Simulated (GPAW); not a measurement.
# Dielectric function and optical constants of NaScSe2

Wanted: where NaScSe2 starts to absorb, how strongly, and its refractive index.

Program: GPAW 26.7.0. Level of theory: DFT, PBE, plane-wave PAW (GPAW data sets), scalar-relativistic, RPA, optical limit. Results are calculated unless marked as measured.

## Step 1: The starting structure

Symmetry: R-3m, No. 166, trigonal system. Conventional cell: a = 3.919 Å, b = 3.919 Å, c = 20.708 Å, α = 90.00°, β = 90.00°, γ = 120.00°. Nearest to Se lie 3 Sc at 2.72 Å and 3 Na at 2.98 Å. Sc has 6 Se at 2.72 Å nearest. Na has 6 Se at 2.98 Å nearest. Farther neighbours and most contacts between anions are not listed.

## Step 2: Ground state

The self-consistent density comes first; it also tells whether there is a gap, which decides the occupations and the need for a Drude term.

This step: DFT, PBE, plane-wave PAW (GPAW data sets), scalar-relativistic, ground state (GPAW 26.7.0).

Contents of gs.py:

```python
from ase import Atoms
from ase.dft.bandgap import bandgap
from gpaw import GPAW, PW, FermiDirac

atoms = Atoms(['Se', 'Se', 'Sc', 'Na'],
              cell=[[1.959549965388, 1.131346700007, 6.902670000000],
                    [-1.959549965388, 1.131346700007, 6.902670000000],
                    [0.000000000000, -2.262693400014, 6.902670000000]],
              scaled_positions=[[0.760420000000, 0.760420000000, 0.760420000000],
                                [0.239580000000, 0.239580000000, 0.239580000000],
                                [0.500000000000, 0.500000000000, 0.500000000000],
                                [0.000000000000, 0.000000000000, 0.000000000000]],
              pbc=[True, True, True])
atoms.calc = GPAW(mode=PW(500), xc='PBE', kpts={'size': (7, 7, 7), 'gamma': True},
                  occupations=FermiDirac(0.05), maxiter=150, txt='gs.txt')
print('energy (eV)', atoms.get_potential_energy())
print('Fermi level (eV)', atoms.calc.get_fermi_level())
print('valence electrons', atoms.calc.get_number_of_electrons())
print('gap (eV)', bandgap(atoms.calc, output=None)[0])
print('direct gap (eV)', bandgap(atoms.calc, direct=True, output=None)[0])
atoms.calc.write('gs.gpw')
```

Launch:

```sh
OMP_NUM_THREADS=1 python gs.py
```

Numbers of over 12 decimals in the logs are rounded to 6 here.

Log:

```text
__  _  _
 | _ |_)|_||  |
 |__||  | ||/\| - 26.7.0

Versions:
  Python: 3.12.14
  ASE:    3.29.0
  Numpy:  2.5.5
  Scipy:  1.18.1
  Libxc:  7.0.0

Input parameters:
  mode=PW(ecut=500.0),
  kpts=MonkhorstPack(size=(7, 7, 7), gamma=True),
  maxiter=150,
  occupations=Occupations(name='fermi-dirac', width=0.05, fixmagmom=False),
  xc=XC(name='PBE')

Diagonalizing LCAO Hamiltonian
Converting LCAO to pw mode

       Se

       Sc

       Se

       Na

Atoms  # Å, Bohr magnetons
|   | symbol |         x |         y |         z |    initial magnetic moments |
| 0 |     Se | -0.000000 |  0.000000 | 15.746785 | ( 0.0000,  0.0000,  0.0000) |
| 1 |     Se |  0.000000 | -0.000000 |  4.961225 | ( 0.0000,  0.0000,  0.0000) |
| 2 |     Sc |  0.000000 |  0.000000 | 10.354005 | ( 0.0000,  0.0000,  0.0000) |
| 3 |     Na |  0.000000 |  0.000000 |  0.000000 | ( 0.0000,  0.0000,  0.0000) |

Unit cell  # Å
| periodic |         x |         y |        z |  lengths |    angles |
|      yes |  1.959550 |  1.131347 | 6.902670 | 7.264065 | 31.299905 |
|      yes | -1.959550 |  1.131347 | 6.902670 | 7.264065 | 31.299905 |
|      yes |  0.000000 | -2.262693 | 6.902670 | 7.264065 | 31.299905 |

Number of symmetries: 12
Symmetry operations  # r_c * U_cc + t_c -> r_c
|    | kind |            matrix            |
|  0 |  E   |  1, 0, 0,  0, 1, 0,  0, 0, 1 |
|  1 |  σ   |  1, 0, 0,  0, 0, 1,  0, 1, 0 |
|  2 |  σ   |  0, 1, 0,  1, 0, 0,  0, 0, 1 |
|  3 |  C3  |  0, 1, 0,  0, 0, 1,  1, 0, 0 |
|  4 |  C3  |  0, 0, 1,  1, 0, 0,  0, 1, 0 |
|  5 |  σ   |  0, 0, 1,  0, 1, 0,  1, 0, 0 |
|  6 |  C2  |  0, 0,-1,  0,-1, 0, -1, 0, 0 |
|  7 |  S6  |  0, 0,-1, -1, 0, 0,  0,-1, 0 |
|  8 |  S6  |  0,-1, 0,  0, 0,-1, -1, 0, 0 |
|  9 |  C2  |  0,-1, 0, -1, 0, 0,  0, 0,-1 |
| 10 |  C2  | -1, 0, 0,  0, 0,-1,  0,-1, 0 |
| 11 |  i   | -1, 0, 0,  0,-1, 0,  0, 0,-1 |

BZ-sampling:
  Number of BZ points: 343
  Number of IBZ points: 44

  Monkhorst-Pack size: [7, 7, 7]
  Monkhorst-Pack shift: [0, 0, 0]

K-points  # in reciprocal-cell coordinates
|     |                                coordinates |     weight |
|   0 | (  0.00000000,   0.00000000,   0.00000000) | 0.00291545 |
|   1 | (  0.14285714,   0.00000000,  -0.14285714) | 0.01749271 |
|   2 | (  0.14285714,   0.00000000,   0.00000000) | 0.01749271 |
|   3 | (  0.14285714,   0.14285714,  -0.14285714) | 0.01749271 |
|   4 | (  0.14285714,   0.14285714,   0.00000000) | 0.01749271 |
|   5 | (  0.14285714,   0.14285714,   0.14285714) | 0.00583090 |
|   6 | (  0.28571429,  -0.14285714,  -0.14285714) | 0.01749271 |
|   7 | (  0.28571429,   0.00000000,  -0.28571429) | 0.01749271 |
|   8 | (  0.28571429,   0.00000000,  -0.14285714) | 0.03498542 |
|   9 | (  0.28571429,   0.00000000,   0.00000000) | 0.01749271 |
| ... |                                            |            |
|  43 | (  0.42857143,   0.42857143,   0.42857143) | 0.00583090 |

Plane wave coefficients: 2347
Cutoff: 500.0 eV

Spin-components: 1 (collinear spins)
Bands:           22
Projectors:      21
Spin-degeneracy: 2
Datatype:        complex128

Parallelization:
  kpt:    1
  domain: 1
  band:   1

Density:
  Valence electrons: 30.0
  Components: 1
  Grid points: [40 40 40]
  Charge: 0.0  # |e|

Potential:
  Grid points: [40 40 40]

species:
  Se:
    name:    Selenium
    id:
    Z:       34.0
    valence: 6
    core:    28
    charge:  0.0  # [|e|]
    compensation charges:
      type: gauss
      rc: 0.27  # [Å]
      lmax: 2
    cutoffs:
      filter: 1.77  # [Å]
      core: 2.67  # [Å]
    projectors
    | kind |    occ | energy [eV] | rcut [Å] |
    |   4s |  2.000 |     -17.277 |    0.847 |
    |   4p |  4.000 |      -6.512 |    1.005 |
    |    s |        |       9.935 |    0.847 |
    |    p |        |      20.699 |    1.005 |
    |    d |        |       0.000 |    0.847 |

    Using partial waves for Se as LCAO basis

  Sc:
    name:    Scandium
    id:
    Z:       21.0
    valence: 11
    core:    10
    charge:  0.0  # [|e|]
    compensation charges:
      type: gauss
      rc: 0.39  # [Å]
      lmax: 2
    cutoffs:
      filter: 2.14  # [Å]
      core: 1.08  # [Å]
    projectors
    | kind |    occ | energy [eV] | rcut [Å] |
    |   3s |  2.000 |     -55.031 |    1.228 |
    |   4s |  2.000 |      -4.183 |    1.228 |
    |   3p |  6.000 |     -33.625 |    1.281 |
    |   4p |  0.000 |      -1.467 |    1.281 |
    |   3d |  1.000 |      -3.233 |    1.196 |
    |    d |        |      23.979 |    1.196 |

    Using partial waves for Sc as LCAO basis

  Na:
    name:    Sodium
    id:
    Z:       11.0
    valence: 7
    core:    4
    charge:  0.0  # [|e|]
    compensation charges:
      type: gauss
      rc: 0.37  # [Å]
      lmax: 2
    cutoffs:
      filter: 2.17  # [Å]
      core: 2.59  # [Å]
    projectors
    | kind |    occ | energy [eV] | rcut [Å] |
    |   3s |  1.000 |      -2.744 |    1.201 |
    |   2p |  6.000 |     -28.672 |    1.217 |
    |   3p |  0.000 |      -0.743 |    1.217 |
    |    s |        |      24.468 |    1.201 |
    |    d |        |       0.000 |    1.238 |

    Using partial waves for Na as LCAO basis

Reference energy: -157414.557879  # eV

eigensolver:
  PPCG
  Converge bands: occupied
  niter=2

density mixing:
  MSR1-Mixer
  Pratt-step length: 0.05
  Maximum mixing coefficient: 0.75
  Old densities: 10
  SVD Regularization: 0.005
  Good broyden scale: 1.0
  Trust region scale: 1.0
  Backstep threshold: 4.0
  History deletion threshold: 6.0
  Fourier metric: weight=20.0, sigma=0.015

occupation numbers:
  Fermi-Dirac:
    width: 0.0500  # eV

poisson solver:
  ecut: 4000.0  # eV

xc functional:
  name: PBE with 2 nearest neighbor stencil

convergence criteria:
- Maximum [total energy] change in last 3 cyles: 0.0005 eV / valence electron
- Maximum integral of absolute [dens]ity change: 0.0001 electrons / valence electron
- Maximum integral of absolute [eigenst]ate change: 4e-08 eV^2 / valence electron
maximum number of iterations: 150

SCF iterations
|iter     |      energy | eigst |  dens |
|iter:   1||  -19.759519 | -0.07 |       |
|iter:   2||  -19.643685 | -1.57 | -1.15 |
|iter:   3||  -19.322859 | -1.19 | -1.20 |
|iter:   4||  -19.333806 | -1.69 | -1.68 |
|iter:   5||  -19.342530 | -2.94 | -2.01 |
|iter:   6||  -19.337765c| -3.15 | -2.24 |
|iter:   7||  -19.337830c| -3.87 | -3.09 |
|iter:   8||  -19.337837c| -5.61 | -3.59 |
|iter:   9||  -19.337838c| -6.62 | -4.30c|
|iter:  10||  -19.337838c| -7.64c| -4.99c|

Converged in 10 steps
SCF loop duration: 108.956 s (10.896 s/step)
Energy contributions relative to reference atoms: (reference = -157414.557879)

Energy contributions:
  Kinetic:          24.598721
  Coulomb:         -25.169435
  Zero:              0.047285
  External:          0.000000
  Xc:              -18.814409
  Entropy:          -0.000000
  Spinorbit:         0.000000
  ----------------------------
  Free energy:     -19.337838
  Extrapolated:    -19.337838

dipole moment: (-0.000000, -0.000000, -19.324713)  # |e|*Ang

Fermi level: 4.886
Eigenvalues  # (at kpt = [0.000, 0.000, 0.000])
| band index |      eig [eV] | occ [0-2] |
|          0 |       -45.317 |     2.000 |
|        ... |               |           |
|          7 |        -8.350 |     2.000 |
|          8 |        -7.483 |     2.000 |
|          9 |         0.199 |     2.000 |
|         10 |         2.511 |     2.000 |
|         11 |         2.511 |     2.000 |
|         12 |         3.807 |     2.000 |
|         13 |         4.247 |     2.000 |
|         14 |         4.247 |     2.000 |
|         15 |         6.183 |     0.000 |
|         16 |         6.183 |     0.000 |
|         17 |         6.403 |     0.000 |
|         18 |         7.712 |     0.000 |
|         19 |         8.206 |     0.000 |
|         20 |         8.206 |     0.000 |
|         21 |         9.055 |     0.000 |

Gap: 1.300 eV
Transition (v -> c):
  (s=0, k=0, n=14, [0.00, 0.00, 0.00]) -> (s=0, k=39, n=15, [0.43, 0.43, -0.14])
Direct/indirect transitions are different
Direct gap: 1.936 eV
Transition at: (s=0, k=0, n=14, [0.00, 0.00, 0.00])

--- standard output ---
energy (eV) -19.337838
Fermi level (eV) 4.885553
valence electrons 30.0
gap (eV) 1.300490
direct gap (eV) 1.936134
```

Run time: 1.9 min. Hardware: 1 thread of Arm Neoverse V1, shared host; peak memory 0.29 GiB.

This step gave:

| Property | Result |
| --- | --- |
| energy | -19.34 eV |
| Fermi energy | 4.886 eV |
| gap on the k-mesh | 1.300 eV |
| direct gap on the mesh | 1.936 eV |
| electrons | 30 |

There is a gap, 1.30 eV on this mesh (points off the mesh can give less), so no carriers' term is needed.

## Step 3: Bands for the response

The response needs many more empty bands than the density does.

This step: DFT, PBE, plane-wave PAW (GPAW data sets), scalar-relativistic, bands at fixed density (GPAW 26.7.0).

Contents of nscf.py:

```python
from ase.dft.bandgap import bandgap
from gpaw import GPAW, FermiDirac

calc = GPAW('gs.gpw').fixed_density(kpts={'size': (9, 9, 9), 'gamma': True}, nbands=65, convergence={'bands': 59},
                                    occupations=FermiDirac(0.001), txt='nscf.txt')
print('gap (eV)', bandgap(calc, output=None)[0])
print('direct gap (eV)', bandgap(calc, direct=True, output=None)[0])
print('top band over the Fermi level (eV)', min(calc.get_eigenvalues(kpt=k)[58] for k in range(len(calc.get_ibz_k_points()))) - calc.get_fermi_level())
calc.write('full.gpw', mode='all')
```

Launch:

```sh
OMP_NUM_THREADS=1 python nscf.py
```

Log:

```text
Diagonalizing LCAO Hamiltonian
Converting LCAO to pw mode
convergence criteria:
- Maximum integral of absolute [eigenst]ate change: 4e-08 eV^2 / valence electron
maximum number of iterations: 150

SCF iterations
|iter     |      energy | eigst |  dens |
|iter:   1||             | +3.72 |       |
|iter:   2||             | +2.43 |       |
|iter:   3||             | +1.49 |       |
|iter:   4||             | +0.41 |       |
|iter:   5||             | -0.34 |       |
|iter:   6||             | -1.19 |       |
|iter:   7||             | -1.93 |       |
|iter:   8||             | -2.77 |       |
|iter:   9||             | -3.50 |       |
|iter:  10||             | -4.32 |       |
|iter:  11||             | -5.00 |       |
|iter:  12||             | -5.79 |       |
|iter:  13||             | -6.40 |       |
|iter:  14||             | -6.88 |       |
|iter:  15||             | -7.27 |       |
|iter:  16||             | -7.59c|       |
SCF steps: 16
  __  _  _
 | _ |_)|_||  |
 |__||  | ||/\| - 26.7.0

Versions:
  Python: 3.12.14
  ASE:    3.29.0
  Numpy:  2.5.5
  Scipy:  1.18.1
  Libxc:  7.0.0

Input parameters:
  mode=PW(ecut=500.0),
  convergence={'bands': 59},
  gpts=array([40, 40, 40]),
  kpts=MonkhorstPack(size=(9, 9, 9), gamma=True),
  maxiter=150,
  nbands=65,
  occupations=Occupations(name='fermi-dirac', width=0.001, fixmagmom=False),
  parallel={},
  xc=XC(name='PBE')

--- standard output ---
gap (eV) 1.289471
direct gap (eV) 1.936134
top band over the Fermi level (eV) 27.321271
```

It took 15 min on 1 thread; peak memory 0.5 GiB.

Read-outs, printed or worked out from the files:

- gap on the k-mesh: 1.289 eV

(Continued in part 2 of 2.)

[Machine, clock and banner lines and Python warnings are left out of the logs.]

[Logs are printed without paths, hosts, clocks, repeated set-up lines and the standing remarks that a program may print on its own settings, such as how far it seeks lower states.]

[Hosts, paths, dates, database ids (printed as entryN), source tags and the programs' standing remarks are cut or masked in the printed files.]
